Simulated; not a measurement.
# Charge state 0 of Br_F in Cs2SiF6 (Fm-3m)

How does the lattice of Cs2SiF6 (Fm-3m) respond to Br_F at charge 0, and which states lie at the filling edge? The model is a cell of 36 host atoms with 1 F taken out and 1 Br put in.

Program: an electronic-structure code. Level of theory: plane-wave PAW DFT, PBEsol; relaxation and single points of a defect supercell. Results are calculated unless marked as measured.

### Step 1. Starting point

The cell holds 36 atoms: 8 Cs, 4 Si, 23 F and 1 Br. Its edges and angles: a = 8.845 Å, b = 8.845 Å, c = 8.845 Å, α = 90.0°, β = 90.0°, γ = 90.0°. It derives from Cs2SiF6 (space group Fm-3m). Nearest the centre at fractional (0.500, 0.807, 0.500): Br16 at 0.00 Å, Si11 at 1.71 Å, F23 at 2.42 Å, F19 at 2.42 Å, F29 at 2.42 Å, F35 at 2.42 Å, Cs2 at 3.17 Å, Cs8 at 3.17 Å.

Known beforehand: the electronic dielectric constant, 2.06, and the static one, 5.66, from a response run on this crystal (DFPT, PBEsol) at that run's own cell.

The cell's shortest repeat is 8.8 Å.

### Step 2. Geometry, PBEsol

Each atom starts 0.08 Å or so off its site in a random direction: a symmetric start keeps its symmetry, and would miss off-centre moves and Jahn–Teller distortions. Forces are taken at one point at (¼, ¼, ¼).

Contents of q0.relax/input.yaml:

```yaml
crystal:
  lattice:
    - [8.845254, 0.0, 0.0]
    - [0.0, 8.845254, 0.0]
    - [0.0, 0.0, 8.845254]
  atoms:
    - { symbol: Cs, position: [0.25, 0.25, 0.75] }
    - { symbol: Cs, position: [0.25, 0.75, 0.25] }
    - { symbol: Cs, position: [0.75, 0.25, 0.25] }
    - { symbol: Cs, position: [0.75, 0.75, 0.75] }
    - { symbol: Cs, position: [0.25, 0.25, 0.25] }
    - { symbol: Cs, position: [0.25, 0.75, 0.75] }
    - { symbol: Cs, position: [0.75, 0.25, 0.75] }
    - { symbol: Cs, position: [0.75, 0.75, 0.25] }
    - { symbol: Si, position: [0.0, 0.0, 0.0] }
    - { symbol: Si, position: [0.0, 0.5, 0.5] }
    - { symbol: Si, position: [0.5, 0.0, 0.5] }
    - { symbol: Si, position: [0.5, 0.5, 0.0] }
    - { symbol: F, position: [0.0, 0.30692113, 0.5] }
    - { symbol: F, position: [0.0, 0.80692113, 0.0] }
    - { symbol: F, position: [0.5, 0.30692113, 0.0] }
    - { symbol: F, position: [0.5, 0.80692113, 0.5] }
    - { symbol: F, position: [0.0, 0.0, 0.19307887] }
    - { symbol: F, position: [0.0, 0.5, 0.69307887] }
    - { symbol: F, position: [0.5, 0.0, 0.69307887] }
    - { symbol: F, position: [0.5, 0.5, 0.19307887] }
    - { symbol: F, position: [0.0, 0.0, 0.80692113] }
    - { symbol: F, position: [0.0, 0.5, 0.30692113] }
    - { symbol: F, position: [0.5, 0.0, 0.30692113] }
    - { symbol: F, position: [0.5, 0.5, 0.80692113] }
    - { symbol: F, position: [0.0, 0.19307887, 0.0] }
    - { symbol: F, position: [0.0, 0.69307887, 0.5] }
    - { symbol: F, position: [0.5, 0.19307887, 0.5] }
    - { symbol: F, position: [0.5, 0.69307887, 0.0] }
    - { symbol: F, position: [0.30692113, 0.0, 0.5] }
    - { symbol: F, position: [0.30692113, 0.5, 0.0] }
    - { symbol: F, position: [0.80692113, 0.0, 0.0] }
    - { symbol: F, position: [0.80692113, 0.5, 0.5] }
    - { symbol: F, position: [0.19307887, 0.0, 0.0] }
    - { symbol: F, position: [0.19307887, 0.5, 0.5] }
    - { symbol: F, position: [0.69307887, 0.0, 0.5] }
    - { symbol: F, position: [0.69307887, 0.5, 0.0] }
  supercell: [1, 1, 1]
  defects: [{ substitution: { at: 15, symbol: Br } }]
basis:
  ecutwfc: 420
  xc_grid: 2
hamiltonian:
  xc: pbesol
kpoints:
  mp_grid: { grid: [1, 1, 1], shift: [0.25, 0.25, 0.25] }
scf:
  occupations: { method: fixed }
  max_iter: 100
output:
  forces: true
  charged_corrections: { epsilon: 2.06, static_epsilon: 5.66 }
relax:
  f_tol: 0.02
  max_steps: 80
  random_displacement: { amplitude: 0.08, seed: 3942 }
checkpoint:
  write: "../q0.relax.run"
  compress: false
  write_wavefunctions: true
  write_every: 100000
```

The run is started by

```sh
> dft run input.yaml --threads 4 --pin off --max-ram 13189MiB --backend cpu --events-out ev --progress --plain --runs-dir out
```

Numbers of over 12 decimals in the logs are rounded to 6 here.

The program printed:

```text
[... repeated set-up lines and file paths are left out, and long positions are rounded to six places ...]
Engine: dft, aarch64-unknown-linux-gnu
Pseudopotentials: kind: paw
Pseudopotential: Cs, paw, valence charge 9, recommended cutoff 420 eV (normal), Cs.paw
Pseudopotential: Si, paw, valence charge 4, recommended cutoff 420 eV (normal), Si.paw
Pseudopotential: F, paw, valence charge 7, recommended cutoff 420 eV (normal), F.paw
Pseudopotential: Br, paw, valence charge 7, recommended cutoff 420 eV (normal), Br.paw
Functional definition: PBEsol
  exchange = pbesol_x
  correlation = pbesol_c
Crystal: 36 atoms, lattice volume = 692.040 Å³
Basis set: ecut = 420 eV, 13517 PW (Γ), exchange–correlation on 120×120×120 points (8 copies of the dense FFT grid, shifted against one another)
Bands: 164, of which v1, the nominal top of the filled ones, is band 128 counted from 1 (127 counted from 0)
Symmetry: 1 space group operations
k-points: 1
Non-local potential: Cs, projectors of the file, l = 0: 3, l = 1: 2, l = 2: 2, l = 3: 2
Non-local potential: Si, projectors of the file, l = 0: 2, l = 1: 2, l = 2: 2
Non-local potential: F, projectors of the file, l = 0: 2, l = 1: 2, l = 2: 1
Non-local potential: Br, projectors of the file, l = 0: 2, l = 1: 2, l = 2: 2
PAW form: soft (Blöchl's): semilocal exchange-correlation on the pseudo side does not see the compensation charge
PAW frozen core: Cs, regenerated for the run's functional, and the local potential with it (the file was generated under x = pbe(κ = 0.804, μ = 0.219515), c = pbe(β = 0.066725))
PAW frozen core: Si, regenerated for the run's functional, and the local potential with it (the file was generated under x = pbe(κ = 0.804, μ = 0.219515), c = pbe(β = 0.066725))
PAW frozen core: F, regenerated for the run's functional, and the local potential with it (the file was generated under x = pbe(κ = 0.804, μ = 0.219515), c = pbe(β = 0.066725))
PAW frozen core: Br, regenerated for the run's functional, and the local potential with it (the file was generated under x = pbe(κ = 0.804, μ = 0.219515), c = pbe(β = 0.066725))
PAW one-centre angular grid: Cs, 194 points (default); XC on 64 Gauss nodes
PAW one-centre angular grid: Si, 110 points (default); XC on 64 Gauss nodes
PAW one-centre angular grid: F, 110 points (default); XC on 64 Gauss nodes
PAW one-centre angular grid: Br, 110 points (default); XC on 64 Gauss nodes
Initial density: superposition of atomic densities (neutral atoms: chi_scale 0, normalization atom), corrected by the library's trained network
Initial wavefunctions: pseudopotential atomic-orbital guess
Functional: x = pbesol(κ = 0.804, μ = 0.123457), c = pbesol(β = 0.046)
SCF iter   1: F=—  HF=-68361.156754 eV  |F-HF|=—  |Δ(HF+E_count)|=         —  Δρ=1.07e-2  dr2=4.95e-1  ethr=1.77e-3  ⟨swp⟩=6.0  Hψ=657  notcnv=0  defer=33
preconditioner: auto → Resta (q_TF=auto, 2.312 Å⁻¹)  ε∞=2.8  [insulator: Δε(μ)=6.521 eV  Ē_g=16.740 eV  n_scr=146 (ndim 8)  ℏωp=22.6 eV  f_vac=0.160  ε∞_Penn≈2.8]
SCF iter   2: F=—  HF=-68361.002056 eV  |F-HF|=—  |Δ(HF+E_count)|=   1.55e-1  Δρ=2.10e-3  dr2=1.45e-2  ethr=1.94e-4  ⟨swp⟩=2.0  Hψ=299  notcnv=0  defer=33
SCF iter   3: F=—  HF=-68360.999545 eV  |F-HF|=—  |Δ(HF+E_count)|=   2.51e-3  Δρ=6.86e-4  dr2=3.78e-3  ethr=5.64e-6  ⟨swp⟩=4.0  Hψ=323  notcnv=0  defer=34
SCF iter   4: F=—  HF=-68360.999900 eV  |F-HF|=—  |Δ(HF+E_count)|=   3.55e-4  Δρ=2.82e-4  dr2=4.05e-4  ethr=1.48e-6  ⟨swp⟩=3.0  Hψ=233  notcnv=0  defer=34
SCF iter   5: F=—  HF=-68360.999914 eV  |F-HF|=—  |Δ(HF+E_count)|=   1.36e-5  Δρ=1.07e-4  dr2=6.43e-5  ethr=1.58e-7  ⟨swp⟩=2.0  Hψ=294  notcnv=0  defer=34
SCF iter   6: F=-68360.999918 eV  HF=-68360.999919 eV  |F-HF|=7.33e-7  |Δ(HF+E_count)|=   5.39e-6  Δρ=3.75e-5  dr2=7.40e-6  ethr=3.91e-9  ⟨swp⟩=4.0  Hψ=655  notcnv=0
SCF 1 converged in 6 iterations: F = -68360.999918 eV  dr2 = 7.40e-6
  greatest PAW one-centre occupation: 0.932 electrons in one spin orbital (limit 2), on the F atom at site 28 (counted from 0), in its partial waves of l = 0
relax step   1: F+E_penalty+E_count = -68360.99991837 eV  Δ(F+E_penalty+E_count) = +0.000e0 eV  max|allowed force component| = 2.094e1 eV/Å  Δτ_max = 0.0000 Å  (6 SCF iters, dr2 threshold 1.00e-5 eV, accepted)
[... the SCF cycles and remarks between the steps are left out from here to the last step ...]
relax step   2: F+E_penalty+E_count = -68364.68811658 eV  Δ(F+E_penalty+E_count) = -3.688e0 eV  max|allowed force component| = 6.940e0 eV/Å  Δτ_max = 0.1949 Å  (6 SCF iters, dr2 threshold 1.00e-4 eV, accepted)
relax step   3: F+E_penalty+E_count = -68366.45763221 eV  Δ(F+E_penalty+E_count) = -1.770e0 eV  max|allowed force component| = 2.171e0 eV/Å  Δτ_max = 0.1913 Å  (6 SCF iters, dr2 threshold 1.00e-4 eV, accepted)
relax step   4: F+E_penalty+E_count = -68366.87330597 eV  Δ(F+E_penalty+E_count) = -4.157e-1 eV  max|allowed force component| = 4.077e-1 eV/Å  Δτ_max = 0.2000 Å  (6 SCF iters, dr2 threshold 1.00e-4 eV, accepted)
relax step   5: F+E_penalty+E_count = -68366.89320390 eV  Δ(F+E_penalty+E_count) = -1.990e-2 eV  max|allowed force component| = 4.258e-2 eV/Å  Δτ_max = 0.1123 Å  (5 SCF iters, dr2 threshold 1.04e-5 eV, accepted)
relax step   6: F+E_penalty+E_count = -68366.89434998 eV  Δ(F+E_penalty+E_count) = -1.146e-3 eV  max|allowed force component| = 2.643e-2 eV/Å  Δτ_max = 0.0105 Å  (6 SCF iters, accepted)
SCF iter   1: F=—  HF=-68366.891448 eV  |F-HF|=—  |Δ(HF+E_count)|=         —  Δρ=1.77e-4  dr2=1.41e-4  ethr=3.32e-7  ⟨swp⟩=4.0  Hψ=344  notcnv=0  defer=34
SCF iter   2: F=—  HF=-68366.891431 eV  |F-HF|=—  |Δ(HF+E_count)|=   1.64e-5  Δρ=8.36e-5  dr2=2.87e-5  ethr=5.50e-8  ⟨swp⟩=3.0  Hψ=268  notcnv=0  defer=31
SCF iter   3: F=—  HF=-68366.894393 eV  |F-HF|=—  |Δ(HF+E_count)|=   2.96e-3  Δρ=1.99e-5  dr2=2.10e-6  ethr=1.12e-8  ⟨swp⟩=2.0  Hψ=261  notcnv=0  defer=31
SCF iter   4: F=—  HF=-68366.894393 eV  |F-HF|=—  |Δ(HF+E_count)|=   4.01e-7  Δρ=8.48e-6  dr2=3.81e-7  ethr=8.19e-10  ⟨swp⟩=2.0  Hψ=257  notcnv=0  defer=31
SCF iter   5: F=-68366.894393 eV  HF=-68366.894393 eV  |F-HF|=4.06e-9  |Δ(HF+E_count)|=   3.15e-8  Δρ=1.76e-6  dr2=2.37e-8  ethr=3.91e-11  ⟨swp⟩=5.0  Hψ=559  notcnv=0
SCF 7 converged in 5 iterations: F = -68366.894393 eV  dr2 = 2.37e-8
relax step   7: F+E_penalty+E_count = -68366.89439305 eV  Δ(F+E_penalty+E_count) = -4.307e-5 eV  max|allowed force component| = 1.703e-3 eV/Å  Δτ_max = 0.0023 Å  (5 SCF iters, accepted)
NSCF: frozen V_eff on 1 k-points
the band table was solved once a step of the walk had ended and its energy, with any forces and stress, was formed, with the checks that follow a solve (871 applications of the Hamiltonian). They found nothing against the state; [...]
SCF converged after 5 iterations
Free energy (F): -68366.894393 eV
Harris-Foulkes:  -68366.894393 eV  (|F-HF|=4.06e-9)
Internal energy: -68366.894393 eV  (E = F + TS)
E sigma→0 (E₀):  -68366.894393 eV
Fermi energy:    2.793503 eV
--- Per-component energies (eV) ---
  E_band       = -1388.741525
  E_kinetic    = 6240.280535
  E_local      = -20439.161644  (includes V_loc(G=0)·N_el)
  E_nonlocal   = 2103.156016
  E_hartree    = 8040.920431
  E_xc         = -3690.639283
  E_vxc        = -3660.166622  (∫ρ·V_xc dr)
  E_paw        = -48524.960152  (= ΣΔE_a)
  E_vpaw       = -1714.731976  (= ΣTr[D̂ρ^β])
  E_aug_tail   = 0.046377  (compensation charges beyond the density's cutoff)
  E_ewald      = -12098.884646
  E_core_change = 2.347974  (= ΣΔE_core)
  E_smearing   = -0.000000  (= −TS)
  E_closure    = -0.000000  (closes the sum)
  Σ components = -68366.894393   (vs F -68366.894393, Δ=0.00e0)
--- Forces (eV/Å), atoms counted from 1 ---
  atom   1  Cs     0.00034410     0.00116163     0.00069015
  atom   2  Cs     0.00026720     0.00052546     0.00096012
  atom   3  Cs     0.00030367     0.00104300     0.00070318
  atom   4  Cs     0.00031662     0.00116425     0.00141412
  atom   5  Cs    -0.00026029    -0.00073767    -0.00085361
  atom   6  Cs    -0.00015122    -0.00158061    -0.00112242
  atom   7  Cs     0.00001010    -0.00074908    -0.00052498
  atom   8  Cs     0.00004270    -0.00106325    -0.00113446
  atom   9  Si    -0.00015006    -0.00024740    -0.00008066
  atom  10  Si     0.00032939     0.00057488    -0.00006128
  atom  11  Si     0.00020901     0.00170646     0.00004494
  atom  12  Si     0.00014758     0.00048115     0.00009818
  atom  13  F      0.00005960     0.00000598    -0.00001215
  atom  14  F      0.00006715    -0.00012102    -0.00003300
  atom  15  F      0.00005018    -0.00000765     0.00001693
  atom  16  Br    -0.00149852     0.00040752    -0.00039848
  atom  17  F     -0.00014818     0.00025068     0.00010484
  atom  18  F     -0.00045586     0.00021251     0.00012926
  atom  19  F      0.00017082    -0.00050329    -0.00072279
  atom  20  F     -0.00010387    -0.00044943     0.00029066
  atom  21  F     -0.00009043     0.00008829    -0.00005988
  atom  22  F      0.00012554     0.00008047    -0.00006556
  atom  23  F      0.00021540    -0.00054735     0.00077719
  atom  24  F      0.00014478    -0.00055045    -0.00008579
  atom  25  F     -0.00009809    -0.00001340    -0.00001468
  atom  26  F      0.00012758    -0.00001040     0.00005208
  atom  27  F     -0.00008965     0.00039544     0.00007160
  atom  28  F     -0.00049362     0.00005544    -0.00004127
  atom  29  F      0.00074905    -0.00049266     0.00029968
  atom  30  F     -0.00000392     0.00024311    -0.00016937
  atom  31  F     -0.00002568     0.00015068     0.00005575
  atom  32  F      0.00004143    -0.00042644     0.00046781
  atom  33  F      0.00011300     0.00019973    -0.00017694
  atom  34  F      0.00031929    -0.00060273    -0.00026579
  atom  35  F     -0.00074446    -0.00056068    -0.00022466
  atom  36  F      0.00022272     0.00002614    -0.00009152
  max |Σ_I F_I| component: 1.09e-4 eV/Å
--- Band table (eV) ---
  k-point 0: bands = ["-20.5755", "-20.4746", "-20.3925", "-20.3849", [... 156 left out ...] "12.5309", "12.5370", "12.5858", "12.6471"]
--- Relaxed structure (7 steps of the walk, 7 accepted, 0 SCFs on fresh bases) ---
  F+E_penalty+E_count = -68366.89439305 eV   max|allowed force component| = 1.703e-3 eV/Å
  atoms:
    - { symbol: Cs, position: [0.251195, 0.256371, 0.748206] }
    - { symbol: Cs, position: [0.234849, 0.751081, 0.234960] }
    - { symbol: Cs, position: [0.748071, 0.256361, 0.251333] }
    - { symbol: Cs, position: [0.764336, 0.751033, 0.764398] }
    - { symbol: Cs, position: [0.251028, 0.256434, 0.251216] }
    - { symbol: Cs, position: [0.234534, 0.750017, 0.764427] }
    - { symbol: Cs, position: [0.747763, 0.256336, 0.747955] }
    - { symbol: Cs, position: [0.764229, 0.749985, 0.234696] }
    - { symbol: Si, position: [-0.000467, 0.016715, -0.000309] }
    - { symbol: Si, position: [-0.000499, 0.499065, 0.499704] }
    - { symbol: Si, position: [0.499497, 0.005831, 0.499659] }
    - { symbol: Si, position: [0.499562, 0.499068, -0.000339] }
    - { symbol: F, position: [-0.000476, 0.305732, 0.499676] }
    - { symbol: F, position: [-0.000462, 0.822210, -0.000300] }
    - { symbol: F, position: [0.499519, 0.305735, -0.000332] }
    - { symbol: Br, position: [0.499508, 0.725474, 0.499658] }
    - { symbol: F, position: [-0.000500, 0.014778, 0.192446] }
    - { symbol: F, position: [-0.000700, 0.499087, 0.693622] }
    - { symbol: F, position: [0.499445, -0.000330, 0.690906] }
    - { symbol: F, position: [0.499773, 0.498262, 0.191549] }
    - { symbol: F, position: [-0.000420, 0.014796, 0.806937] }
    - { symbol: F, position: [-0.000300, 0.499157, 0.305781] }
    - { symbol: F, position: [0.499552, -0.000295, 0.308428] }
    - { symbol: F, position: [0.499360, 0.498279, 0.807793] }
    - { symbol: F, position: [-0.000461, 0.208673, -0.000307] }
    - { symbol: F, position: [-0.000513, 0.692097, 0.499710] }
    - { symbol: F, position: [0.499504, 0.196969, 0.499664] }
    - { symbol: F, position: [0.499590, 0.692099, -0.000332] }
    - { symbol: F, position: [0.308266, -0.000299, 0.499616] }
    - { symbol: F, position: [0.305638, 0.499171, -0.000124] }
    - { symbol: F, position: [0.806781, 0.014795, -0.000295] }
    - { symbol: F, position: [0.807633, 0.498255, 0.499516] }
    - { symbol: F, position: [0.192290, 0.014778, -0.000318] }
    - { symbol: F, position: [0.191389, 0.498281, 0.499905] }
    - { symbol: F, position: [0.690744, -0.000326, 0.499713] }
    - { symbol: F, position: [0.693479, 0.499079, -0.000562] }
```

The job ended after 25 s (4 threads of Arm Neoverse V2, shared host; peak memory 0.96 GiB; 94 s of CPU time).

The steps of the relaxation:

```csv
step,energy less that of the first step (eV),largest force component (eV/Å)
1,0.0000,20.9384
2,-3.6882,6.9400
3,-5.4577,2.1709
4,-5.8734,0.4077
5,-5.8933,0.0426
6,-5.8944,0.0264
7,-5.8945,0.0017
```

The atoms that moved most (Å, from the sites as typed, ahead of the random displacement, the mean shift of all atoms taken out):

| atom | dx | dy | dz | length |
| --- | --- | --- | --- | --- |
| Br16 | 0.000 | -0.731 | 0.000 | 0.731 |
| Cs6 | -0.133 | -0.011 | 0.131 | 0.186 |
| Cs8 | 0.130 | -0.011 | -0.132 | 0.186 |
| Cs4 | 0.131 | -0.002 | 0.130 | 0.185 |
| Cs2 | -0.130 | -0.001 | -0.130 | 0.184 |
| Si9 | 0.000 | 0.137 | 0.000 | 0.137 |
| F25 | 0.000 | 0.127 | 0.000 | 0.127 |
| F14 | 0.000 | 0.124 | 0.000 | 0.124 |

Final coordinates:

```xyz
36
Lattice="8.8453 0.0000 0.0000 0.0000 8.8453 0.0000 0.0000 0.0000 8.8453" Properties=species:S:1:pos:R:3 pbc="T T T"
Cs    2.2219    2.2677    6.6181
Cs    2.0773    6.6435    2.0783
Cs    6.6169    2.2676    2.2231
Cs    6.7607    6.6431    6.7613
Cs    2.2204    2.2682    2.2221
Cs    2.0745    6.6341    6.7616
Cs    6.6142    2.2674    6.6159
Cs    6.7598    6.6338    2.0759
Si   -0.0041    0.1478   -0.0027
Si   -0.0044    4.4144    4.4200
Si    4.4182    0.0516    4.4196
Si    4.4188    4.4144   -0.0030
F    -0.0042    2.7043    4.4198
F    -0.0041    7.2727   -0.0027
F     4.4184    2.7043   -0.0029
Br    4.4183    6.4170    4.4196
F    -0.0044    0.1307    1.7022
F    -0.0062    4.4145    6.1353
F     4.4177   -0.0029    6.1112
F     4.4206    4.4073    1.6943
F    -0.0037    0.1309    7.1376
F    -0.0027    4.4152    2.7047
F     4.4187   -0.0026    2.7281
F     4.4170    4.4074    7.1451
F    -0.0041    1.8458   -0.0027
F    -0.0045    6.1218    4.4201
F     4.4182    1.7422    4.4197
F     4.4190    6.1218   -0.0029
F     2.7267   -0.0026    4.4192
F     2.7034    4.4153   -0.0011
F     7.1362    0.1309   -0.0026
F     7.1437    4.4072    4.4183
F     1.7009    0.1307   -0.0028
F     1.6929    4.4074    4.4218
F     6.1098   -0.0029    4.4201
F     6.1340    4.4145   -0.0050
```

The largest force component ends at 0.0017 eV/Å, within the tolerance of 0.02 eV/Å. The energy fell by 5.89 eV, counted from the randomly displaced start.

Neighbours of Br16 at the end:

| atom | distance (Å) |
| --- | --- |
| Si11 | 2.480 |
| F35 | 2.957 |
| F19 | 2.957 |
| F23 | 2.957 |
| F29 | 2.957 |
| Cs2 | 3.319 |
| Cs4 | 3.320 |
| Cs8 | 3.320 |
| Cs6 | 3.320 |

(Part 1 of 2 ends here.)

[Logs are printed without paths, hosts, clocks, repeated set-up lines and the standing remarks that a program may print on its own settings, such as how far it seeks lower states.]

[Hosts, paths, dates, database ids (printed as entryN), source tags and the programs' standing remarks are cut or masked in the printed files.]

[A defect's name tells the site on which it was built; relaxed atoms can leave that site.]

[For some hosts the program warned that the k-mesh of the response run may be too coarse for force constants and the static dielectric constant; such warnings are not shown here.]
